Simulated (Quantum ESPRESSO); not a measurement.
# VRu: parallel and opposed starts

Aim: find out which collinear order of VRu costs least.

Calculated with Quantum ESPRESSO 7.5; PBE; plane waves with GBRV 1.5 PBE potentials, no spin-orbit coupling.

This is a report of a sequence of runs, with most program output left out.

## 1. Set-up

Symmetry: P4/mmm, No. 123, tetragonal system. Conventional cell: a = 2.944 Å, b = 2.944 Å, c = 3.126 Å, α = 90.00°, β = 90.00°, γ = 90.00°. Nearest to V lie 8 Ru at 2.60 Å. Ru has 8 V at 2.60 Å nearest. Farther neighbours are not listed.

As a file:

```cif
data_structure
_symmetry_space_group_name_H-M 'P4/mmm'
_symmetry_Int_Tables_number 123
_cell_length_a 2.9440
_cell_length_b 2.9440
_cell_length_c 3.1260
_cell_angle_alpha 90.000
_cell_angle_beta 90.000
_cell_angle_gamma 90.000
_cell_volume 27.09
loop_
_atom_site_label
_atom_site_type_symbol
_atom_site_symmetry_multiplicity
_atom_site_Wyckoff_symbol
_atom_site_fract_x
_atom_site_fract_y
_atom_site_fract_z
_atom_site_occupancy
V1 V 1 d 0.50000 0.50000 0.50000 1
Ru1 Ru 1 a 0.00000 0.00000 0.00000 1
```

The cell comes from the Crystallography Open Database.

## 2. Run 1 (ferro ++)

The signs are those of the starting moments on the seeded atoms, the atoms that are given a moment.

File pw.in:

```
&CONTROL
  calculation = 'scf'
  prefix = 'pwscf'
  outdir = './tmp'
  pseudo_dir = './pseudo'
  disk_io = 'nowf'
/
&SYSTEM
  ibrav = 0
  celldm(1) = 8
  nat = 2
  ntyp = 2
  ecutwfc = 40
  ecutrho = 280
  nbnd = 23
  occupations = 'smearing'
  smearing = 'fd'
  degauss = 0.00734986
  nspin = 2
  starting_magnetization(1) = 0.1154
  starting_magnetization(2) = 0.0938
/
&ELECTRONS
  conv_thr = 4d-09
  electron_maxstep = 150
  mixing_beta = 0.3
/
ATOMIC_SPECIES
V      50.9415 v_pbe_v1.4.uspp.F.UPF
Ru    101.0700 ru_pbe_v1.2.uspp.F.UPF
CELL_PARAMETERS alat
   0.6954192138623    0.0000000000000    0.0000000000000
   0.0000000000000    0.6954192138623    0.0000000000000
   0.0000000000000    0.0000000000000    0.7384104831975
ATOMIC_POSITIONS crystal
V       0.5000000000    0.5000000000    0.5000000000
Ru      0.0000000000    0.0000000000    0.0000000000
K_POINTS automatic
10 10 10 0 0 0
```

The run is started by

```bash
OMP_NUM_THREADS=1 mpirun -n 2 pw.x -nk 2 -in pw.in > pw.out
```

Elapsed: 60 s, on 2 MPI ranks of Arm Neoverse V1, shared host; peak memory 0.22 GiB; 2 min of CPU time.

Spin moment in the atom's sphere by atom:

```
atom  spin moment in the atom's sphere (μB)
  V1                                 0.0009
 Ru2                                 0.0001
```

Read from the output:

* smearing term TS: 0.1052 eV
* magnetization: 0 μB
* absolute magnetization: 0 μB
* final state: non-magnetic

## 3. Start 2: antiferro q=(1/2,1/2,0) +−+−

The cell is doubled to 4 atoms to hold this order. The wavevector q is in fractions of the reciprocal vectors of the crystal's primitive cell, as the cells of these inputs are built from it; moments change sign between cells as cos(2π q·R).

File pw.in:

```
&CONTROL
  calculation = 'scf'
  prefix = 'pwscf'
  outdir = './tmp'
  pseudo_dir = './pseudo'
  disk_io = 'nowf'
/
&SYSTEM
  ibrav = 0
  celldm(1) = 8
  nat = 4
  ntyp = 4
  ecutwfc = 40
  ecutrho = 280
  nbnd = 38
  occupations = 'smearing'
  smearing = 'fd'
  degauss = 0.00734986
  nspin = 2
  starting_magnetization(1) = 0.1154
  starting_magnetization(2) = -0.1154
  starting_magnetization(3) = 0.0938
  starting_magnetization(4) = -0.0938
/
&ELECTRONS
  conv_thr = 8d-09
  electron_maxstep = 150
  mixing_beta = 0.3
/
ATOMIC_SPECIES
V1     50.9415 v_pbe_v1.4.uspp.F.UPF
V2     50.9415 v_pbe_v1.4.uspp.F.UPF
Ru1   101.0700 ru_pbe_v1.2.uspp.F.UPF
Ru2   101.0700 ru_pbe_v1.2.uspp.F.UPF
CELL_PARAMETERS alat
   1.3908384277246    0.0000000000000    0.0000000000000
   0.6954192138623    0.6954192138623    0.0000000000000
   0.0000000000000    0.0000000000000    0.7384104831975
ATOMIC_POSITIONS crystal
V1      0.0000000000    0.5000000000    0.5000000000
V2      0.5000000000    0.5000000000    0.5000000000
Ru1     0.0000000000    0.0000000000    0.0000000000
Ru2     0.5000000000    0.0000000000    0.0000000000
K_POINTS automatic
5 10 10 0 0 0
```

Run time: 3.8 min. Hardware: 2 MPI ranks; peak memory 0.43 GiB.

Spin moment in the atom's sphere by atom:

```
atom  spin moment in the atom's sphere (μB)
  V1                                -0.0007
  V2                                -0.0012
 Ru3                                -0.0001
 Ru4                                 0.0001
```

This step gave:

```yaml
smearing_term_ts: 0.2104 eV
magnetization: 0 μB
absolute_magnetization: 0 μB
final_state: non-magnetic
```

## 4. Run 3 (antiferro q=(0,1/2,1/2) +−+−)

The cell is doubled to 4 atoms to hold this order.

pw.in: that of step 3 with these lines changed.

```diff
@@ -35,11 +35,11 @@
 CELL_PARAMETERS alat
-   1.3908384277246    0.0000000000000    0.0000000000000
-   0.6954192138623    0.6954192138623    0.0000000000000
-   0.0000000000000    0.0000000000000    0.7384104831975
+   0.6954192138623    0.0000000000000    0.0000000000000
+   0.0000000000000    1.3908384277246    0.0000000000000
+   0.0000000000000    0.6954192138623    0.7384104831975
 ATOMIC_POSITIONS crystal
-V1      0.0000000000    0.5000000000    0.5000000000
+V1      0.5000000000    0.0000000000    0.5000000000
 V2      0.5000000000    0.5000000000    0.5000000000
 Ru1     0.0000000000    0.0000000000    0.0000000000
-Ru2     0.5000000000    0.0000000000    0.0000000000
+Ru2     0.0000000000    0.5000000000    0.0000000000
 K_POINTS automatic
-5 10 10 0 0 0
+10 5 10 0 0 0
```

Run time: 7.7 min. Hardware: 2 MPI ranks; peak memory 0.51 GiB; 15 min of CPU time.

Spin moment in the atom's sphere by atom:

```
atom  spin moment in the atom's sphere (μB)
  V1                                -0.0068
  V2                                -0.0072
 Ru3                                 0.0003
 Ru4                                 0.0002
```

Read from the output:

* smearing term TS: 0.2104 eV
* magnetization: -0.015 μB
* absolute magnetization: 0.017 μB
* final state: non-magnetic

## 5. Run 4, typed as antiferro q=(0,1/2,0) +−+−

This order needs a doubled cell of 4 atoms.

pw.in: that of step 4 with these lines changed.

```diff
@@ -37,6 +37,6 @@
    0.0000000000000    1.3908384277246    0.0000000000000
-   0.0000000000000    0.6954192138623    0.7384104831975
+   0.0000000000000    0.0000000000000    0.7384104831975
 ATOMIC_POSITIONS crystal
-V1      0.5000000000    0.0000000000    0.5000000000
-V2      0.5000000000    0.5000000000    0.5000000000
+V1      0.5000000000    0.2500000000    0.5000000000
+V2      0.5000000000    0.7500000000    0.5000000000
 Ru1     0.0000000000    0.0000000000    0.0000000000
```

It took 4.2 min on 2 MPI ranks; peak memory 0.42 GiB; 8.3 min of CPU time.

Numbers from this step:

- smearing term TS: 0.2104 eV
- magnetization: 0 μB
- absolute magnetization: 0 μB
- final state: non-magnetic
- largest moment: 0 μB

## 6. Start 5: no spin polarisation

File pw.in:

```
&CONTROL
  calculation = 'scf'
  prefix = 'pwscf'
  outdir = './tmp'
  pseudo_dir = './pseudo'
  disk_io = 'nowf'
/
&SYSTEM
  ibrav = 0
  celldm(1) = 8
  nat = 2
  ntyp = 2
  ecutwfc = 40
  ecutrho = 280
  nbnd = 21
  occupations = 'smearing'
  smearing = 'fd'
  degauss = 0.00734986
/
&ELECTRONS
  conv_thr = 4d-09
  electron_maxstep = 150
  mixing_beta = 0.3
/
ATOMIC_SPECIES
V      50.9415 v_pbe_v1.4.uspp.F.UPF
Ru    101.0700 ru_pbe_v1.2.uspp.F.UPF
CELL_PARAMETERS alat
   0.6954192138623    0.0000000000000    0.0000000000000
   0.0000000000000    0.6954192138623    0.0000000000000
   0.0000000000000    0.0000000000000    0.7384104831975
ATOMIC_POSITIONS crystal
V       0.5000000000    0.5000000000    0.5000000000
Ru      0.0000000000    0.0000000000    0.0000000000
K_POINTS automatic
10 10 10 0 0 0
```

Wall time 18 s (2 MPI ranks); peak memory 0.18 GiB.

This step gave:

| Quantity | Value |
| --- | --- |
| smearing term TS | 0.1052 eV |
| final state | non-magnetic (no spin polarisation) |

## 7. What a mistake does

One input was spoiled on purpose, to see how the program answers.

File pw.in:

```
&CONTROL
  calculation = 'scf'
  prefix = 'pwscf'
  outdir = './tmp'
  pseudo_dir = './pseudo'
  disk_io = 'nowf'
/
&SYSTEM
  ibrav = 0
  nat = 2
  ntyp = 2
  ecutwfc = 40
  ecutrho = 80
  nbnd = 23
  occupations = 'smearing'
  smearing = 'fd'
  degauss = 0.00734986
  nspin = 2
  starting_magnetization(1) = 0.1154
  starting_magnetization(2) = 0.0938
/
&ELECTRONS
  conv_thr = 4d-09
  electron_maxstep = 100
  mixing_beta = 0.3
/
ATOMIC_SPECIES
V      50.9415 v_pbe_v1.4.uspp.F.UPF
Ru    101.0700 ru_pbe_v1.2.uspp.F.UPF
CELL_PARAMETERS angstrom
   2.9440000000    0.0000000000    0.0000000000
   0.0000000000    2.9440000000    0.0000000000
   0.0000000000    0.0000000000    3.1260000000
ATOMIC_POSITIONS crystal
V       0.5000000000    0.5000000000    0.5000000000
Ru      0.0000000000    0.0000000000    0.0000000000
K_POINTS automatic
10 10 10 0 0 0
```

Wall time 34 s (2 MPI ranks); peak memory 0.17 GiB; 68 s of CPU time.

The run converged, but its input is faulty, so its numbers are not to be trusted.

The fault in the input: a density cutoff far too low.

## 8. The states side by side

An order is kept where moments of 0.15 μB or more survive with the typed signs; meshes match where a doubled cell samples the same k points as the first cell.

Orders:

```
                       start   final state  typed order kept  energy over the lowest (meV a seeded atom)  largest site moment (μB)  net moment (μB a cell of the first run)  mesh matched  CPU time (s)
                    ferro ++  non-magnetic                no                                     0.01689                   9.02e-4                                 0.001092           yes         119.7
antiferro q=(1/2,1/2,0) +-+-  non-magnetic                no                                     0.01516                   0.00121                                  0.00108           yes         461.3
antiferro q=(0,1/2,1/2) +-+-  non-magnetic                no                                     0.01576                  0.007219                                 0.007594           yes         923.8
  antiferro q=(0,1/2,0) +-+-  non-magnetic                no                                     0.01687                         0                                        0           yes         498.5
        no spin polarisation  non-magnetic                 -                                           0                         0                                        0           yes         35.35
```

## 9. Outcome

```json
{
  "lowest state found": "non-magnetic (from ferro ++, antiferro q=(1/2,1/2,0) +-+-, antiferro q=(0,1/2,1/2) +-+-, antiferro q=(0,1/2,0) +-+- and no spin polarisation)",
  "largest site moment": "0 μB"
}
```

In words: The lowest state carries no moment, and no start kept one. This is the lowest of 5 collinear or spinless starts, no proof of the ground state. Energies are free energies at an electronic temperature of 1160 K, which lowers moments and differences where the moments are itinerant.

[Logs and program files are shortened in this print: banners, set-up blocks, solver, clock and traceback lines can be left out without a mark of their own.]

[Logs are printed without paths, hosts, clocks, repeated set-up lines and the standing remarks that a program may print on its own settings, such as how far it seeks lower states.]

[Hosts, paths, dates, database ids (printed as entryN), source tags and the programs' standing remarks are cut or masked in the printed files.]

[Where a cell is said to come from a database of computed structures, the database is the Materials Project.]
